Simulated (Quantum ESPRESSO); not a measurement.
# Monolayer ZrS3: surface electronic structure, part 3 of 5

How far below the vacuum do the levels of monolayer ZrS3 lie, and where along the normal do they sit?

Quantum ESPRESSO 7.5; DFT, PBEsol, plane waves, ultrasoft GBRV pseudopotentials, scalar-relativistic.

So far. Step 2 (The crystal that the slab is cut from): At this level the gap is 1.05 eV on the k-mesh of the self-consistent run, which can miss the band edges.

## 4. Self-consistent run

The self-consistent run comes first.

File scf.in:

```
&control
  calculation = 'scf'
  prefix = 'pes'
  outdir = './tmp'
  pseudo_dir = './pp'
  tprnfor = .true.
/
&system
  ibrav = 0
  nat = 8
  ntyp = 2
  ecutwfc = 40.0
  ecutrho = 200.0
  occupations = 'smearing'
  nbnd = 38
  smearing = 'fd'
  degauss = 0.00147
/
&electrons
  conv_thr = 8e-09
  mixing_beta = 0.3
  electron_maxstep = 120
  mixing_mode = 'local-TF'
/
ATOMIC_SPECIES
S 32.0600 s_pbesol_v1.4.uspp.F.UPF
Zr 91.2240 zr_pbesol_v1.uspp.F.UPF
CELL_PARAMETERS angstrom
 5.028247790 0.000000000 0.000000000
 0.000000000 3.573602670 0.000000000
 0.000000000 0.000000000 20.912011090
ATOMIC_POSITIONS crystal
S 0.928633100 0.250000000 0.639720190
S 0.342306940 0.250000000 0.639639850
Zr 0.135306310 0.750000000 0.565525210
S 0.635285890 0.750000000 0.523601050
S 0.135259400 0.250000000 0.476398720
Zr 0.635238980 0.250000000 0.434475060
S 0.428248470 0.750000000 0.360359250
S 0.841909760 0.750000000 0.360280670
K_POINTS automatic
6 8 1 0 0 0
```

Command:

```console
> OMP_NUM_THREADS=1 mpirun -n 8 pw.x -nk 4 -in scf.in > scf.out
```

The log of the run:

```text
[banner, memory and clock lines left out]
Program PWSCF v.7.5 starts

          URL

     Message from routine setup:
     using ibrav=0 with symmetry is DISCOURAGED, use correct ibrav instead

     bravais-lattice index     =            0
     lattice parameter (alat)  =       9.5020  a.u.
     unit-cell volume          =    2535.8020 (a.u.)^3
     number of atoms/cell      =            8
     number of atomic types    =            2
     number of electrons       =        60.00
     number of Kohn-Sham states=           38
     kinetic-energy cutoff     =      40.0000  Ry
     charge density cutoff     =     200.0000  Ry
     scf convergence threshold =      8.0E-09
     mixing beta               =       0.3000
     number of iterations used =            8  local-TF  mixing
     Exchange-correlation= SLA  PW   PSX  PSC
                           (   1   4  10   8   0   0   0)

     celldm(1)=   9.502011  celldm(2)=   0.000000  celldm(3)=   0.000000
     celldm(4)=   0.000000  celldm(5)=   0.000000  celldm(6)=   0.000000

     crystal axes: (cart. coord. in units of alat)
               a(1) = (   1.000000   0.000000   0.000000 )
               a(2) = (   0.000000   0.710705   0.000000 )
               a(3) = (   0.000000   0.000000   4.158906 )

     reciprocal axes: (cart. coord. in units 2 pi/alat)
               b(1) = (  1.000000  0.000000  0.000000 )
               b(2) = (  0.000000  1.407053  0.000000 )
               b(3) = (  0.000000  0.000000  0.240448 )

     PseudoPot. # 1 for S  read from file:
     ./pp/s_pbesol_v1.4.uspp.F.UPF
     Pseudo is Ultrasoft + core correction, Zval =  6.0
     Generated by new atomic code, or converted to UPF format
     Using radial grid of  907 points,  6 beta functions with:
                l(1) =   0
                l(2) =   0
                l(3) =   1
                l(4) =   1
                l(5) =   2
                l(6) =   2
     Q(r) pseudized with  8 coefficients,  rinner =    1.300   1.300   1.300
                                                       1.300   1.300

     PseudoPot. # 2 for Zr read from file:
     ./pp/zr_pbesol_v1.uspp.F.UPF
     Pseudo is Ultrasoft + core correction, Zval = 12.0
     Generated by new atomic code, or converted to UPF format
     Using radial grid of  887 points,  6 beta functions with:
                l(1) =   0
                l(2) =   0
                l(3) =   1
                l(4) =   1
                l(5) =   2
                l(6) =   2
     Q(r) pseudized with  6 coefficients,  rinner =    1.200   1.200   1.200
                                                       1.200   1.200

     atomic species   valence    mass     pseudopotential
     S                 6.00    32.06000     S ( 1.00)
     Zr               12.00    91.22400     Zr( 1.00)

      2 Sym. Ops. (no inversion) found ( 1 have fractional translation)

   Cartesian axes

     site n.     atom                  positions (alat units)
         1        S      tau(   1) = (   0.9286331   0.1776763   2.6605363  )
         2        S      tau(   2) = (   0.3423069   0.1776763   2.6602022  )
         3        Zr     tau(   3) = (   0.1353063   0.5330290   2.3519663  )
         4        S      tau(   4) = (   0.6352859   0.5330290   2.1776077  )
         5        S      tau(   5) = (   0.1352594   0.1776763   1.9812976  )
         6        Zr     tau(   6) = (   0.6352390   0.1776763   1.8069410  )
         7        S      tau(   7) = (   0.4282485   0.5330290   1.4987003  )
         8        S      tau(   8) = (   0.8419098   0.5330290   1.4983735  )

     number of k points=    20  Fermi-Dirac smearing, width (Ry)=  0.0015
                       cart. coord. in units 2pi/alat
        k(    1) = (   0.0000000   0.0000000   0.0000000), wk =   0.0416667
        k(    2) = (   0.0000000   0.1758816   0.0000000), wk =   0.0833333
        k(    3) = (   0.0000000   0.3517632   0.0000000), wk =   0.0833333
        k(    4) = (   0.0000000   0.5276448   0.0000000), wk =   0.0833333
        k(    5) = (   0.0000000  -0.7035264   0.0000000), wk =   0.0416667
        k(    6) = (   0.1666667   0.0000000   0.0000000), wk =   0.0833333
        k(    7) = (   0.1666667   0.1758816   0.0000000), wk =   0.1666667
        k(    8) = (   0.1666667   0.3517632   0.0000000), wk =   0.1666667
        k(    9) = (   0.1666667   0.5276448   0.0000000), wk =   0.1666667
        k(   10) = (   0.1666667  -0.7035264   0.0000000), wk =   0.0833333
        k(   11) = (   0.3333333   0.0000000   0.0000000), wk =   0.0833333
        k(   12) = (   0.3333333   0.1758816   0.0000000), wk =   0.1666667
        k(   13) = (   0.3333333   0.3517632   0.0000000), wk =   0.1666667
        k(   14) = (   0.3333333   0.5276448   0.0000000), wk =   0.1666667
        k(   15) = (   0.3333333  -0.7035264   0.0000000), wk =   0.0833333
        k(   16) = (  -0.5000000   0.0000000   0.0000000), wk =   0.0416667
        k(   17) = (  -0.5000000   0.1758816   0.0000000), wk =   0.0833333
        k(   18) = (  -0.5000000   0.3517632   0.0000000), wk =   0.0833333
        k(   19) = (  -0.5000000   0.5276448   0.0000000), wk =   0.0833333
        k(   20) = (  -0.5000000  -0.7035264   0.0000000), wk =   0.0416667

     Dense  grid:   121153 G-vectors     FFT dimensions: (  45,  32, 180)

     Smooth grid:    86751 G-vectors     FFT dimensions: (  40,  30, 160)

     Initial potential from superposition of free atoms

     starting charge      59.9958, renormalised to      60.0000

     negative rho (up, down):  1.233E-01 0.000E+00
     Starting wfcs are   50 randomized atomic wfcs

     per-process dynamical memory:    63.5 Mb

     Self-consistent Calculation

     iteration #  1     ecut=    40.00 Ry     beta= 0.30
     Davidson diagonalization with overlap
     ethr =  1.00E-02,  avg # of iterations =  2.5

     Threshold (ethr) on eigenvalues was too large:
     Diagonalizing with lowered threshold

     Davidson diagonalization with overlap
     ethr =  5.02E-04,  avg # of iterations =  2.0

     negative rho (up, down):  1.231E-01 0.000E+00

     total energy              =    -343.13586512 Ry
     estimated scf accuracy    <       0.33045332 Ry

     iteration #  2     ecut=    40.00 Ry     beta= 0.30
     Davidson diagonalization with overlap
     ethr =  5.51E-04,  avg # of iterations =  1.0

     negative rho (up, down):  1.247E-01 0.000E+00

     total energy              =    -343.04967311 Ry
     estimated scf accuracy    <       0.23871492 Ry

     iteration #  3     ecut=    40.00 Ry     beta= 0.30
     Davidson diagonalization with overlap
[...]
negative rho (up, down):  1.271E-01 0.000E+00

     total energy              =    -343.08173473 Ry
     estimated scf accuracy    <       0.00022218 Ry

     iteration # 14     ecut=    40.00 Ry     beta= 0.30
     Davidson diagonalization with overlap
     ethr =  3.70E-07,  avg # of iterations =  2.0

     negative rho (up, down):  1.273E-01 0.000E+00

     total energy              =    -343.08177331 Ry
     estimated scf accuracy    <       0.00000984 Ry

     iteration # 15     ecut=    40.00 Ry     beta= 0.30
     Davidson diagonalization with overlap
     ethr =  1.64E-08,  avg # of iterations =  3.3

     negative rho (up, down):  1.273E-01 0.000E+00

     total energy              =    -343.08177588 Ry
     estimated scf accuracy    <       0.00000145 Ry

     iteration # 16     ecut=    40.00 Ry     beta= 0.30
     Davidson diagonalization with overlap
     ethr =  2.42E-09,  avg # of iterations =  3.9

     negative rho (up, down):  1.273E-01 0.000E+00

     total energy              =    -343.08177617 Ry
     estimated scf accuracy    <       0.00000096 Ry

     iteration # 17     ecut=    40.00 Ry     beta= 0.30
     Davidson diagonalization with overlap
     ethr =  1.60E-09,  avg # of iterations =  2.2

     negative rho (up, down):  1.273E-01 0.000E+00

     total energy              =    -343.08177631 Ry
     estimated scf accuracy    <       0.00000011 Ry

     iteration # 18     ecut=    40.00 Ry     beta= 0.30
     Davidson diagonalization with overlap
     ethr =  1.79E-10,  avg # of iterations =  3.9

     negative rho (up, down):  1.273E-01 0.000E+00

     total energy              =    -343.08177634 Ry
     estimated scf accuracy    <       0.00000002 Ry

     iteration # 19     ecut=    40.00 Ry     beta= 0.30
     Davidson diagonalization with overlap
     ethr =  2.83E-11,  avg # of iterations =  4.0

     negative rho (up, down):  1.273E-01 0.000E+00

     End of self-consistent calculation

          k = 0.0000 0.0000 0.0000 ( 10865 PWs)   bands (ev):

   -48.3697 -48.3653 -26.6281 -26.5707 -26.4451 -26.4312 -26.3874 -26.3501
   -14.9553 -14.8322 -12.5359 -11.3804  -9.9805  -9.9762  -5.9314  -5.6626
    -5.0720  -4.5195  -4.0269  -3.4550  -3.3980  -2.4613  -1.9792  -1.2131
    -0.5910  -0.4777  -0.3910  -0.3413  -0.1194  -0.0557   0.9587   1.5481
     3.5244   3.5844   3.9131   4.1412   4.2757   4.2925

          k = 0.0000 0.1759 0.0000 ( 10859 PWs)   bands (ev):

   -48.3674 -48.3633 -26.6167 -26.5676 -26.4824 -26.4740 -26.3816 -26.3471
   -14.8808 -14.7870 -12.5003 -11.3720  -9.9502  -9.9453  -5.8341  -5.7139
    -4.8940  -4.4279  -4.0609  -3.6508  -3.4207  -2.5442  -2.4344  -1.0999
    -0.9549  -0.7151  -0.6768  -0.5322  -0.3678  -0.3173   1.4171   2.0335
     3.4805   3.7491   3.9696   3.9813   3.9881   4.3383

          k = 0.0000 0.3518 0.0000 ( 10836 PWs)   bands (ev):

   -48.3616 -48.3585 -26.6004 -26.5882 -26.5757 -26.5313 -26.3671 -26.3406
   -14.7144 -14.6821 -12.3658 -11.3791  -9.8756  -9.8700  -5.7668  -5.5980
    -4.4730  -4.2070  -4.1703  -4.1504  -3.5759  -2.9002  -2.8449  -1.5751
    -1.4632  -1.1876  -1.1262  -1.0460  -0.6244  -0.5901   2.2584   2.6552
     3.6561   3.7319   3.7444   3.9137   4.4349   4.5769

          k = 0.0000 0.5276 0.0000 ( 10832 PWs)   bands (ev):

   -48.3556 -48.3539 -26.6856 -26.6763 -26.5553 -26.5281 -26.3504 -26.3361
   -14.5808 -14.5760 -12.0952 -11.4855  -9.7981  -9.7941  -5.6596  -5.3910
    -4.7984  -4.4897  -4.0778  -3.8511  -3.6768  -3.1561  -2.9549  -2.1872
    -1.7626  -1.6104  -1.5718  -1.5603  -0.8275  -0.7085   3.0769   3.1176
     3.5128   3.9046   3.9426   4.0371   4.8259   4.9586

          k = 0.0000-0.7035 0.0000 ( 10854 PWs)   bands (ev):

[...]
3.6772   3.6772   4.1151   4.1152   5.1164   5.1164

          k = 0.1667 0.0000 0.0000 ( 10837 PWs)   bands (ev):

[...]
3.0195   3.4756   3.6494   3.9234   4.1158   4.2579

          k = 0.1667 0.1759 0.0000 ( 10826 PWs)   bands (ev):

[...]
3.2198   3.5249   3.6484   3.6919   3.9751   4.2603

          k = 0.1667 0.3518 0.0000 ( 10832 PWs)   bands (ev):

[...]
3.2734   3.3510   3.8106   3.9227   4.1057   4.2639

          k = 0.1667 0.5276 0.0000 ( 10865 PWs)   bands (ev):

[...]
3.3332   3.4538   3.8400   3.8451   4.4905   4.7834

          k = 0.1667-0.7035 0.0000 ( 10852 PWs)   bands (ev):

[...]
3.6571   3.6571   3.8470   3.8472   4.7604   4.7604

          k = 0.3333 0.0000 0.0000 ( 10821 PWs)   bands (ev):

[...]
2.0347   2.4075   2.8726   3.3482   3.8607   3.9446

          k = 0.3333 0.1759 0.0000 ( 10826 PWs)   bands (ev):

[...]
2.1854   2.4261   3.0405   3.5443   3.7521   3.7787

          k = 0.3333 0.3518 0.0000 ( 10847 PWs)   bands (ev):

[...]
2.6392   2.6989   3.0742   3.6324   3.8541   4.0491

          k = 0.3333 0.5276 0.0000 ( 10830 PWs)   bands (ev):

[...]
2.9818   3.2863   3.3878   3.4141   4.0137   4.5928

          k = 0.3333-0.7035 0.0000 ( 10824 PWs)   bands (ev):

[...]
3.0979   3.0980   3.6726   3.6726   4.3735   4.3736

          k =-0.5000 0.0000 0.0000 ( 10772 PWs)   bands (ev):

[...]
1.6020   1.6029   2.9390   2.9401   3.9086   3.9094

          k =-0.5000 0.1759 0.0000 ( 10810 PWs)   bands (ev):

[...]
1.9554   1.9571   3.1925   3.1931   3.7332   3.7340

          k =-0.5000 0.3518 0.0000 ( 10816 PWs)   bands (ev):

[...]
2.6656   2.6678   3.3113   3.3114   4.0106   4.0113

          k =-0.5000 0.5276 0.0000 ( 10840 PWs)   bands (ev):

   -48.3546 -48.3546 -26.6791 -26.6791 -26.5442 -26.5441 -26.3535 -26.3534
   -14.3578 -14.3574 -11.6293 -11.6292 -10.7881 -10.7878  -4.8824  -4.8818
    -3.9383  -3.9380  -3.3798  -3.3781  -3.0761  -3.0759  -2.8487  -2.8485
    -1.9876  -1.9850  -1.4418  -1.4417  -1.0061  -1.0058   1.5458   1.5463
     3.1864   3.1873   3.4348   3.4352   4.3252   4.3255

          k =-0.5000-0.7035 0.0000 ( 10848 PWs)   bands (ev):

   -48.3524 -48.3524 -26.7182 -26.7182 -26.5343 -26.5343 -26.3499 -26.3498
   -14.3219 -14.3215 -11.5303 -11.5302 -10.7768 -10.7766  -5.1387  -5.1386
    -3.8811  -3.8810  -3.4113  -3.4112  -3.1488  -3.1486  -2.7473  -2.7471
    -2.0597  -2.0597  -1.6014  -1.6013  -1.0530  -1.0529   1.5704   1.5708
     3.2790   3.2790   3.6704   3.6704   4.2620   4.2621

     the Fermi energy is     0.4751 ev

!    total energy              =    -343.08177637 Ry
     estimated scf accuracy    <          4.6E-09 Ry
     smearing contrib. (-TS)   =      -0.00000000 Ry
     internal energy E=F+TS    =    -343.08177637 Ry

     The total energy is F=E-TS. E is the sum of the following terms:
     one-electron contribution =   -2010.65701295 Ry
     hartree contribution      =    1012.80941472 Ry
     xc contribution           =     -85.75253495 Ry
     ewald contribution        =     740.51835681 Ry

     convergence has been achieved in  19 iterations

     negative rho (up, down):  1.273E-01 0.000E+00

     Forces acting on atoms (cartesian axes, Ry/au):

     atom    1 type  1   force =    -0.00134292    0.00000000    0.00322349
     atom    2 type  1   force =     0.00133077    0.00000000    0.00325542
     atom    3 type  2   force =    -0.00002235    0.00000000    0.00222930
     atom    4 type  1   force =     0.00000472    0.00000000    0.00066984
     atom    5 type  1   force =    -0.00000650    0.00000000   -0.00066996
     atom    6 type  2   force =     0.00002472    0.00000000   -0.00222860
     atom    7 type  1   force =    -0.00134163    0.00000000   -0.00325587
     atom    8 type  1   force =     0.00135318    0.00000000   -0.00322363

     Total force =     0.007747     Total SCF correction =     0.000107

     XML data file, charge density, pseudopotentials, collected wavefunctions

                                        0.00s GPU  (     372 calls)
```

The job ended after 46 s (8 MPI ranks of Arm Neoverse V2, shared host).

This step gave:

- free energy: -4667.8654 eV
- Fermi energy: 0.4751 eV
- gap on the k-mesh: 0.9180 eV

## 5. Planar potential and vacuum level

pp.x writes the bare plus Hartree potential and average.x takes its planar mean, whose flat part in the vacuum is the vacuum level.

File pp.in:

```
&inputpp
  prefix = 'pes'
  outdir = './tmp'
  filplot = 'v.dat'
  plot_num = 11
/
```

File average.in:

```
1
v.dat
1.0
400
3
3.779
```

Command:

```console
> OMP_NUM_THREADS=1 pp.x -in pp.in > pp.out
> OMP_NUM_THREADS=1 average.x < average.in > average.out
```

The log of the run:

```text
[banner, memory and clock lines left out]
Program POST-PROC v.7.5 starts

          URL

     ./tmp/pes.save/

     IMPORTANT: XC functional enforced from input :
     Exchange-correlation= PBESOL
                           (   1   4  10   8   0   0   0)
     Any further DFT definition will be discarded
     Please, verify this is what you really want

     G-vector sticks info

     negative rho (up, down):  1.273E-01 0.000E+00

     Calling punch_plot, plot_num =  11
     Writing data to file  v.dat
     Message from routine chdens:
     namelist plot not found or invalid, exiting
```

The job ended after 2.3 s (1 MPI rank).

Numbers from this step:

- ionisation potential, upper face: 5.877 eV
- upper vacuum level less the lowest empty level (Kohn–Sham affinity): 4.959 eV
- ionisation potential, lower face: 5.877 eV

From the valence-band maximum. Table of planar mean, electrostatic potential by z:

```tsv
z (Å)	planar mean, electrostatic potential (eV)
0.0	5.88
0.5	5.88
1.0	5.88
1.5	5.88
2.0	5.88
2.5	5.88
3.0	5.88
3.5	5.88
4.0	5.88
4.5	5.87
5.0	5.86
5.5	5.81
6.0	5.51
6.5	4.01
7.0	-3.01
7.5	-12.9
8.0	-6.82
8.5	-4.15
9.0	-11.4
9.5	-10.5
10.0	-7.56
10.5	-5.53
11.0	-8.02
11.5	-11.1
12.0	-10.5
12.5	-3.34
13.0	-8.65
13.5	-12.1
14.0	-0.976
14.5	4.47
15.0	5.61
15.5	5.82
16.0	5.87
16.5	5.87
17.0	5.88
17.5	5.88
18.0	5.88
18.5	5.88
19.0	5.88
19.5	5.88
20.0	5.88
20.5	5.88
```

(Part 3 of 5 ends here.)

[Logs are printed without paths, hosts, clocks, repeated set-up lines and the standing remarks that a program may print on its own settings, such as how far it seeks lower states.]

[Hosts, paths, dates, database ids (printed as entryN), source tags and the programs' standing remarks are cut or masked in the printed files.]

[Maps of the electrostatic potential energy from the unnamed code leave out the sawtooth potential of an applied field or a dipole correction, so their vacuum need not be flat; work functions include it.]
